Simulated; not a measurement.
# GaAs under biaxial strain, [001] free

How do the gap, the valleys and the masses of GaAs change in a film strained to its substrate, grown along [001]? The cell was relaxed beforehand at this level; its volume lies 0.6 % over that of the starting entry.

Main program and level: unnamed code; DFT r2SCAN, spin-orbit coupling, plane waves, PAW; PAW set soft_1.

### 1. Starting point

It takes space group F-43m (No. 216, cubic). Conventional cell: a = 5.665 Å, b = 5.665 Å, c = 5.665 Å, α = 90.00°, β = 90.00°, γ = 90.00°. Nearest to Ga lie 4 As at 2.45 Å. Nearest to As lie 4 Ga at 2.45 Å. Farther neighbours are not listed.

Coordinates:

```cif
data_structure
_symmetry_space_group_name_H-M 'F-43m'
_symmetry_Int_Tables_number 216
_cell_length_a 5.6650
_cell_length_b 5.6650
_cell_length_c 5.6650
_cell_angle_alpha 90.000
_cell_angle_beta 90.000
_cell_angle_gamma 90.000
_cell_volume 181.80
loop_
_atom_site_label
_atom_site_type_symbol
_atom_site_symmetry_multiplicity
_atom_site_Wyckoff_symbol
_atom_site_fract_x
_atom_site_fract_y
_atom_site_fract_z
_atom_site_occupancy
Ga1 Ga 4 a 0.00000 0.00000 0.00000 1
As1 As 4 c 0.25000 0.25000 0.25000 1
```

### 2. Tight relaxation

The runs that follow take small differences, which need a base closer to rest than an ordinary relaxation gives.

Input file input.yaml:

```yaml
crystal:
  lattice:
    - [0.0, 2.8324762564, 2.8324762564]
    - [2.8324762564, 0.0, 2.8324762564]
    - [2.8324762564, 2.8324762564, 0.0]
  atoms:
    - { symbol: Ga, position: [0.0, 0.0, 0.0] }
    - { symbol: As, position: [0.75, 0.75, 0.75] }
kpoints:
  mp_grid: { grid: [6, 6, 6] }
hamiltonian:
  xc: r2scan
  pseudopotentials: { kind: paw_fr, paw: { folder: soft_1 } }
scf:
  occupations: { method: fixed }
output:
  forces: true
  stress: true
  eigenvalues: true
magnetization:
  noncollinear: true
  spin_orbit: true
relax:
  adjacent_minimum: "off"
  f_tol: 0.001
  max_steps: 60
  cell: { stress_tol: 0.01 }
```

Command:

```sh
dft run input.yaml --threads 4 --pin off --max-ram 16384MiB --backend cpu --events-out ev --progress --plain --runs-dir out
```

Numbers of over 12 decimals in the logs are rounded to 6 here.

The program printed:

```text
Engine: dft, aarch64-unknown-linux-gnu
Pseudopotentials: kind: paw_fr
Pseudopotential: Ga, paw, valence charge 13, recommended cutoff 500 eV (meta_gga), soft_1/Ga.paw
Pseudopotential: As, paw, valence charge 15, recommended cutoff 500 eV (meta_gga), soft_1/As.paw
Functional definition: r2SCAN
  parameter k0 = 0.174
  parameter k1 = 0.065
[...]
F+E_penalty+E_count = -8650.27554974 eV   max|allowed force component| = 8.095e-18 eV/Å   (the final SCF, on the basis selected at the relaxed cell)
  cell:  # Å, volume = 45.4495 Å³
    - [0.0, 2.8324762564, 2.8324762564]
    - [2.8324762564, 0.0, 2.8324762564]
    - [2.8324762564, 2.8324762564, 0.0]
  atoms:
    - { symbol: Ga, position: [0.0, 0.0, 0.0] }
    - { symbol: As, position: [0.750000, 0.750000, 0.750000] }
[key lines of the parts left out:]
SCF converged after 7 iterations
Magnetization: |M| = 0.0000 μB,  M = (+0.0000, +0.0000, +0.0000) μB
Free energy (F): -8650.275550 eV
Fermi energy:    7.709442 eV
P = ⅓ Tr σ = 0.0018 GPa (0.018 kbar)
```

The job ended after 9.6 s (4 threads of Arm Neoverse V1, shared host; peak memory 0.7 GiB).

Little changed from the start: no atom moved by 0.005 Å and no cell edge by 0.1 %.

This step gave:

| Item | Value |
| --- | --- |
| free energy | -8650.2755 eV |
| pressure | 0.001844 GPa |
| energy per atom | -4325.1378 eV |
| volume per atom | 22.72 Å³/atom |
| VBM k | 0, 0, 0 |
| CBM k | 0, 0, 0 |
| gap on the ground-state mesh | 0.8659 eV |
| direct gap on the ground-state mesh | 0.8659 eV |

### 3. Cell, strain +0 %

A single point: the atoms stay put, and the electrons are solved self-consistently.

The unstrained member of the series.

Changes to input.yaml since step 2:

```diff
@@ -14,3 +14,3 @@
 scf:
-  occupations: { method: fixed }
+  occupations: { method: gaussian, width: 0.02 }
 output:
@@ -22,6 +22 @@
   spin_orbit: true
-relax:
-  adjacent_minimum: "off"
-  f_tol: 0.001
-  max_steps: 60
-  cell: { stress_tol: 0.01 }
```

The program printed:

```text
[...]
Crystal: 2 atoms, lattice volume = 45.449 Å³
Basis set: ecut = 500 eV, 1139 PW (Γ), exchange–correlation on 120×120×120 points (64 copies of the dense FFT grid, shifted against one another)
Bands: 36, of which v1, the nominal top of the filled ones, is band 28 counted from 1 (27 counted from 0)
[...]
k-point 0: bands = [... 24 lower, 7.7096, 7.7096, 7.7096, 7.7096, 8.5754, 8.5754, 11.5277, 11.5277, ... 4 higher]
  k-point 1: bands = [... 24 lower, 7.1090, 7.1090, 7.3153, 7.3186, 9.6038, 9.6038, 12.1519, 12.1519, ... 4 higher]
  k-point 2: bands = [... 24 lower, 6.5469, 6.5469, 6.7480, 6.7507, 9.1801, 9.1801, 12.6050, 12.6050, ... 4 higher]
  k-point 15: bands = [... 24 lower, 4.1203, 4.2279, 4.3253, 4.3590, 11.1967, 11.2340, 11.3607, 11.4423, ... 4 higher]
[key lines of the parts left out:]
SCF converged after 7 iterations
Magnetization: |M| = 0.0000 μB,  M = (+0.0000, +0.0000, +0.0000) μB
Free energy (F): -8650.275550 eV
Fermi energy:    8.142629 eV
P = ⅓ Tr σ = 0.0021 GPa (0.021 kbar)
```

Wall time 4.6 s (4 threads); peak memory 0.69 GiB; 17 s of CPU time.

The pressure is 0.00 GPa.

The run ends at a pressure of 0.00 GPa.

### 4. Band edges, strain +0 %

The curvature is taken from levels at small steps around each extremum, in 13 directions and at two step lengths.

input.yaml, the sections that differ from step 3:

```yaml
scf:
  occupations: { method: gaussian, width: 0.01 }
  n_extra_bands: 16
output:
  eigenvalues: true
  eigenstates:
    kpoints:
      - [0.0, 0.0, 0.0]
      - [0.0, 0.003606421, 0.003606421]
      - [0.003606421, 0.0, 0.003606421]
      - [0.003606421, 0.003606421, 0.0]
      - [0.002550125, 0.002550125, 0.005100249]
      - [-0.002550125, 0.002550125, 0.0]
      - [0.002550125, 0.005100249, 0.002550125]
      - [-0.002550125, 0.0, 0.002550125]
      [... 204 more points cut here ...]
checkpoint:
  read: start.run
  write: ck
  compress: false
  write_wavefunctions: false
  write_every: 100000
# crystal, kpoints, hamiltonian, magnetization: as in step 3
```

The program printed:

```text
[...]
Crystal: 2 atoms, lattice volume = 45.449 Å³
Basis set: ecut = 500 eV, 1139 PW (Γ), exchange–correlation on 120×120×120 points (64 copies of the dense FFT grid, shifted against one another)
Bands: 44, of which v1, the nominal top of the filled ones, is band 28 counted from 1 (27 counted from 0)
Symmetry: 24 space group operations + 24 with time reversal
[...]
k-point 0: bands = [... 24 lower, 7.7095, 7.7095, 7.7095, 7.7095, 8.5753, 8.5753, 11.5278, 11.5278, ... 12 higher]
  k-point 1: bands = [... 24 lower, 7.1089, 7.1089, 7.3151, 7.3185, 9.6038, 9.6038, 12.1519, 12.1519, ... 12 higher]
  k-point 2: bands = [... 24 lower, 6.5468, 6.5468, 6.7479, 6.7506, 9.1801, 9.1801, 12.6050, 12.6050, ... 12 higher]
  k-point 15: bands = [... 24 lower, 4.1202, 4.2279, 4.3252, 4.3590, 11.1967, 11.2340, 11.3607, 11.4423, ... 12 higher]
[key lines of the parts left out:]
SCF converged after 3 iterations
Magnetization: |M| = 0.0000 μB,  M = (+0.0000, +0.0000, +0.0000) μB
Free energy (F): -8650.275550 eV
Fermi energy:    8.142439 eV
```

Wall time 35 s (4 threads); peak memory 0.9 GiB; 2.3 min of CPU time.

Principal masses from central differences at 0.008 and 0.03 1/Å; none where several bands meet, where no mass tensor could be fitted or where the gap at the point is too small for a parabola. Band extrema:

| band | point | k1 | k2 | k3 | valleys in the zone | degeneracy | E - E_VBM (eV) | direct gap there (eV) | m1 (m_e) | m2 (m_e) | m3 (m_e) | DOS mass of one valley (m_e) | conductivity mass (m_e) | non-parabolicity (1/eV) |
| --- | --- | --- | --- | --- | --- | --- | --- | --- | --- | --- | --- | --- | --- | --- |
| conduction | Γ | 0 | 0 | 0 | 1 | 2 | 0.8659 | 0.8659 | 0.0501 | 0.0501 | 0.0501 | 0.0501 | 0.0501 | 1.2 |
| conduction | L | 0 | 0 | -0.5 | 4 | 2 | 1.251 | 2.435 | 0.109 | 0.109 | 1.71 | 0.274 | 0.159 | 0.32 |
| conduction | Γ-X | 0 | 0.4245 | 0.4245 | 6 | 2 | 1.605 | 4.329 | 0.215 | 0.215 | 1.02 | 0.361 | 0.292 | - |
| valence | Γ | 0 | 0 | 0 | 1 | 4 | 0 | 0.8659 | - | - | - | - | - | - |

The gap is 0.866 eV.

### 5. Cell, strain -0.5 %

The strain in the plane is imposed. The free axis is adjusted in a few runs until its stress vanishes, with the ions relaxed where symmetry leaves them free; the last run is shown.

The cell differs from the one that the last finished run ended in (c 4.006 → 3.986 Å, γ 60.0 → 59.7°; other edges change by under 0.2 %).

input.yaml, the sections that differ from step 4:

```yaml
crystal:
  lattice:
    - [0.0, 2.8183138751, 2.8445151963]
    - [2.8183138751, 0.0, 2.8445151963]
    - [2.8183138751, 2.8183138751, 0.0]
  atoms:
    - { symbol: Ga, position: [0.0, 0.0, 0.0] }
    - { symbol: As, position: [0.75, 0.75, 0.75] }
scf:
  occupations: { method: gaussian, width: 0.02 }
output:
  forces: true
  stress: true
  eigenvalues: true
# kpoints, hamiltonian, magnetization: as in step 4
# checkpoint: removed
```

The program printed:

```text
[...]
Crystal: 2 atoms, lattice volume = 45.187 Å³
Basis set: ecut = 500 eV, 1155 PW (Γ), exchange–correlation on 120×120×120 points (64 copies of the dense FFT grid, shifted against one another)
Bands: 36, of which v1, the nominal top of the filled ones, is band 28 counted from 1 (27 counted from 0)
Symmetry: 8 space group operations + 8 with time reversal
[...]
k-point 0: bands = [... 24 lower, 7.7704, 7.7704, 7.8057, 7.8057, 8.6984, 8.6984, 11.6060, 11.6060, ... 4 higher]
  k-point 1: bands = [... 24 lower, 7.1790, 7.1803, 7.3922, 7.3956, 9.7072, 9.7074, 12.2322, 12.2350, ... 4 higher]
  k-point 2: bands = [... 24 lower, 6.6103, 6.6107, 6.8238, 6.8266, 9.2749, 9.2751, 12.6823, 12.6827, ... 4 higher]
  k-point 29: bands = [... 24 lower, 4.9026, 4.9026, 4.9871, 4.9871, 9.4827, 9.4827, 9.6999, 9.6999, ... 4 higher]
[key lines of the parts left out:]
SCF converged after 7 iterations
Magnetization: |M| = 0.0000 μB,  M = (+0.0000, +0.0000, +0.0000) μB
Free energy (F): -8650.274659 eV
Fermi energy:    8.252084 eV
P = ⅓ Tr σ = 0.4277 GPa (4.277 kbar)
```

Run time: 7.5 s. Hardware: 4 threads; peak memory 0.74 GiB; 28 s of CPU time.

With a free strain of +0.43 %, built into this cell, the stress on the free axis is gone.

### 6. Band edges, strain -0.5 %

input.yaml, the sections that differ from step 5:

```yaml
scf:
  occupations: { method: gaussian, width: 0.01 }
  n_extra_bands: 16
output:
  eigenvalues: true
  eigenstates:
    kpoints:
      - [0.0, 0.0, 0.0]
      - [0.0, 0.003588389, 0.003588389]
      - [0.003588389, 0.0, 0.003588389]
      - [0.003621749, 0.003621749, 0.0]
      - [0.002537374, 0.002537374, 0.005074748]
      - [-0.002537374, 0.002537374, 0.0]
      - [0.002560963, 0.005098337, 0.002537374]
      - [-0.002560963, -2.3589e-05, 0.002537374]
      [... 151 more points cut here ...]
checkpoint:
  read: start.run
  write: ck
  compress: false
  write_wavefunctions: false
  write_every: 100000
# crystal, kpoints, hamiltonian, magnetization: as in step 5
```

The program printed:

```text
[...]
Crystal: 2 atoms, lattice volume = 45.187 Å³
Basis set: ecut = 500 eV, 1155 PW (Γ), exchange–correlation on 120×120×120 points (64 copies of the dense FFT grid, shifted against one another)
Bands: 44, of which v1, the nominal top of the filled ones, is band 28 counted from 1 (27 counted from 0)
Symmetry: 8 space group operations + 8 with time reversal
[...]
k-point 0: bands = [... 24 lower, 7.7703, 7.7703, 7.8056, 7.8056, 8.6984, 8.6984, 11.6060, 11.6060, ... 12 higher]
  k-point 1: bands = [... 24 lower, 7.1789, 7.1801, 7.3921, 7.3955, 9.7072, 9.7074, 12.2322, 12.2350, ... 12 higher]
  k-point 2: bands = [... 24 lower, 6.6102, 6.6106, 6.8237, 6.8265, 9.2748, 9.2751, 12.6823, 12.6827, ... 12 higher]
  k-point 29: bands = [... 24 lower, 4.9025, 4.9025, 4.9870, 4.9870, 9.4827, 9.4827, 9.6999, 9.6999, ... 12 higher]
[key lines of the parts left out:]
SCF converged after 3 iterations
Magnetization: |M| = 0.0000 μB,  M = (+0.0000, +0.0000, +0.0000) μB
Free energy (F): -8650.274659 eV
Fermi energy:    8.252004 eV
```

Elapsed: 30 s, on 4 threads; peak memory 0.81 GiB; 2 min of CPU time.

Principal masses from central differences at 0.008 and 0.03 1/Å; none where several bands meet, where no mass tensor could be fitted or where the gap at the point is too small for a parabola; none for the valence maximum, since another band lies close below it and the curvature changes within a few kT or between the two step lengths. Band extrema:

| band | point | k1 | k2 | k3 | valleys in the zone | degeneracy | E - E_VBM (eV) | direct gap there (eV) | m1 (m_e) | m2 (m_e) | m3 (m_e) | DOS mass of one valley (m_e) | conductivity mass (m_e) | non-parabolicity (1/eV) |
| --- | --- | --- | --- | --- | --- | --- | --- | --- | --- | --- | --- | --- | --- | --- |
| conduction | Γ | 0 | 0 | 0 | 1 | 2 | 0.8928 | 0.8928 | 0.0517 | 0.0517 | 0.0533 | 0.0522 | 0.0522 | 1.1 |
| conduction | L | 0 | 0.5 | 0 | 4 | 2 | 1.248 | 2.453 | 0.108 | 0.111 | 1.71 | 0.274 | 0.159 | 0.38 |
| valence | Γ | 0 | 0 | 0 | 1 | 2 | 0 | 0.8928 | - | - | - | - | - | - |

The gap is 0.893 eV, +27 meV against the first member of the series.

### 7. Cell, strain +0.5 %

The cell differs from the one that the last finished run ended in (c 3.986 → 4.026 Å, α 60.2 → 59.8°, β 60.2 → 59.8°, γ 59.7 → 60.3°; other edges change by under 0.2 %).

input.yaml, the sections that differ from step 6:

```yaml
crystal:
  lattice:
    - [0.0, 2.8466386377, 2.8204373165]
    - [2.8466386377, 0.0, 2.8204373165]
    - [2.8466386377, 2.8466386377, 0.0]
  atoms:
    - { symbol: Ga, position: [0.0, 0.0, 0.0] }
    - { symbol: As, position: [0.75, 0.75, 0.75] }
scf:
  occupations: { method: gaussian, width: 0.02 }
output:
  forces: true
  stress: true
  eigenvalues: true
# kpoints, hamiltonian, magnetization: as in step 6
# checkpoint: removed
```

The program printed:

```text
[...]
Crystal: 2 atoms, lattice volume = 45.710 Å³
Basis set: ecut = 500 eV, 1179 PW (Γ), exchange–correlation on 120×120×120 points (64 copies of the dense FFT grid, shifted against one another)
Bands: 36, of which v1, the nominal top of the filled ones, is band 28 counted from 1 (27 counted from 0)
Symmetry: 8 space group operations + 8 with time reversal
[...]
k-point 0: bands = [... 24 lower, 7.6155, 7.6155, 7.6535, 7.6535, 8.4530, 8.4530, 11.4500, 11.4500, ... 4 higher]
  k-point 1: bands = [... 24 lower, 7.0336, 7.0346, 7.2456, 7.2489, 9.5011, 9.5015, 12.0679, 12.0711, ... 4 higher]
  k-point 2: bands = [... 24 lower, 6.4731, 6.4735, 6.6851, 6.6878, 9.0843, 9.0846, 12.5199, 12.5200, ... 4 higher]
  k-point 29: bands = [... 24 lower, 4.7072, 4.7072, 4.7908, 4.7908, 9.2684, 9.2684, 9.4282, 9.4282, ... 4 higher]
[key lines of the parts left out:]
SCF converged after 7 iterations
Magnetization: |M| = 0.0000 μB,  M = (+0.0000, +0.0000, +0.0000) μB
Free energy (F): -8650.274687 eV
Fermi energy:    8.053273 eV
P = ⅓ Tr σ = -0.4100 GPa (-4.100 kbar)
```

It took 7.2 s on 4 threads; peak memory 0.74 GiB.

With a free strain of -0.43 %, built into this cell, the stress on the free axis is gone.

### 8. Band edges, strain +0.5 %

input.yaml, the sections that differ from step 7:

```yaml
scf:
  occupations: { method: gaussian, width: 0.01 }
  n_extra_bands: 16
output:
  eigenvalues: true
  eigenstates:
    kpoints:
      - [0.0, 0.0, 0.0]
      - [0.0, 0.003624453, 0.003624453]
      - [0.003624453, 0.0, 0.003624453]
      - [0.003591092, 0.003591092, 0.0]
      - [0.002562875, 0.002562875, 0.00512575]
      - [-0.002562875, 0.002562875, 0.0]
      - [0.002539286, 0.005102161, 0.002562875]
      - [-0.002539286, 2.3589e-05, 0.002562875]
      [... 151 more points cut here ...]
checkpoint:
  read: start.run
  write: ck
  compress: false
  write_wavefunctions: false
  write_every: 100000
# crystal, kpoints, hamiltonian, magnetization: as in step 7
```

The program printed:

```text
[...]
Crystal: 2 atoms, lattice volume = 45.710 Å³
Basis set: ecut = 500 eV, 1179 PW (Γ), exchange–correlation on 120×120×120 points (64 copies of the dense FFT grid, shifted against one another)
Bands: 44, of which v1, the nominal top of the filled ones, is band 28 counted from 1 (27 counted from 0)
Symmetry: 8 space group operations + 8 with time reversal
[...]
k-point 0: bands = [... 24 lower, 7.6154, 7.6154, 7.6534, 7.6534, 8.4530, 8.4530, 11.4500, 11.4500, ... 12 higher]
  k-point 1: bands = [... 24 lower, 7.0334, 7.0344, 7.2454, 7.2488, 9.5011, 9.5014, 12.0679, 12.0712, ... 12 higher]
  k-point 2: bands = [... 24 lower, 6.4730, 6.4734, 6.6850, 6.6877, 9.0843, 9.0846, 12.5199, 12.5200, ... 12 higher]
  k-point 29: bands = [... 24 lower, 4.7072, 4.7072, 4.7907, 4.7907, 9.2684, 9.2684, 9.4282, 9.4282, ... 12 higher]
[key lines of the parts left out:]
SCF converged after 3 iterations
Magnetization: |M| = 0.0000 μB,  M = (+0.0000, +0.0000, +0.0000) μB
Free energy (F): -8650.274687 eV
Fermi energy:    8.053203 eV
```

The job ended after 30 s (4 threads; peak memory 0.83 GiB).

Principal masses from central differences at 0.008 and 0.03 1/Å; none where several bands meet, where no mass tensor could be fitted or where the gap at the point is too small for a parabola; none for the valence maximum, since another band lies close below it and the curvature changes within a few kT or between the two step lengths. Band extrema:

| band | point | k1 | k2 | k3 | valleys in the zone | degeneracy | E - E_VBM (eV) | direct gap there (eV) | m1 (m_e) | m2 (m_e) | m3 (m_e) | DOS mass of one valley (m_e) | conductivity mass (m_e) | non-parabolicity (1/eV) |
| --- | --- | --- | --- | --- | --- | --- | --- | --- | --- | --- | --- | --- | --- | --- |
| conduction | Γ | 0 | 0 | 0 | 1 | 2 | 0.7996 | 0.7996 | 0.0468 | 0.0485 | 0.0485 | 0.0479 | 0.0479 | 1.2 |
| conduction | L | 0 | 0.5 | 0 | 4 | 2 | 1.212 | 2.4 | 0.107 | 0.111 | 1.7 | 0.272 | 0.158 | 0.37 |
| valence | Γ | 0 | 0 | 0 | 1 | 2 | 0 | 0.7996 | - | - | - | - | - | - |

The gap is 0.800 eV, -66 meV against the first member of the series.

### 9. Cell, strain -1 %

The cell differs from the one that the last finished run ended in (c 4.026 → 3.966 Å, α 59.8 → 60.3°, β 59.8 → 60.3°, γ 60.3 → 59.4°; other edges change by under 0.2 %).

input.yaml, the sections that differ from step 8:

```yaml
crystal:
  lattice:
    - [0.0, 2.8041514938, 2.8565541362]
    - [2.8041514938, 0.0, 2.8565541362]
    - [2.8041514938, 2.8041514938, 0.0]
  atoms:
    - { symbol: Ga, position: [0.0, 0.0, 0.0] }
    - { symbol: As, position: [0.75, 0.75, 0.75] }
scf:
  occupations: { method: gaussian, width: 0.02 }
output:
  forces: true
  stress: true
  eigenvalues: true
# kpoints, hamiltonian, magnetization: as in step 8
# checkpoint: removed
```

The program printed:

```text
[...]
Crystal: 2 atoms, lattice volume = 44.924 Å³
Basis set: ecut = 500 eV, 1163 PW (Γ), exchange–correlation on 120×120×120 points (64 copies of the dense FFT grid, shifted against one another)
Bands: 36, of which v1, the nominal top of the filled ones, is band 28 counted from 1 (27 counted from 0)
Symmetry: 8 space group operations + 8 with time reversal
[...]
k-point 0: bands = [... 24 lower, 7.8371, 7.8371, 7.9041, 7.9041, 8.8222, 8.8222, 11.6852, 11.6852, ... 4 higher]
  k-point 1: bands = [... 24 lower, 7.2448, 7.2474, 7.4765, 7.4801, 9.8114, 9.8118, 12.3125, 12.3179, ... 4 higher]
  k-point 2: bands = [... 24 lower, 6.6646, 6.6653, 6.9119, 6.9146, 9.3688, 9.3694, 12.7545, 12.7554, ... 4 higher]
  k-point 29: bands = [... 24 lower, 5.0036, 5.0036, 5.0887, 5.0887, 9.5941, 9.5941, 9.8390, 9.8390, ... 4 higher]
[key lines of the parts left out:]
SCF converged after 7 iterations
Magnetization: |M| = 0.0000 μB,  M = (+0.0000, +0.0000, +0.0000) μB
Free energy (F): -8650.271912 eV
Fermi energy:    8.363147 eV
P = ⅓ Tr σ = 0.8671 GPa (8.671 kbar)
```

Wall time 7.2 s (4 threads); peak memory 0.72 GiB; 27 s of CPU time.

With a free strain of +0.85 %, built into this cell, the stress on the free axis is gone.

[end of part 1 of 3]

[Launcher and loader lines and one remark on files are left out of these logs.]

[Logs are printed without paths, hosts, clocks, repeated set-up lines and the standing remarks that a program may print on its own settings, such as how far it seeks lower states.]

[Hosts, paths, dates, database ids (printed as entryN), source tags and the programs' standing remarks are cut or masked in the printed files.]
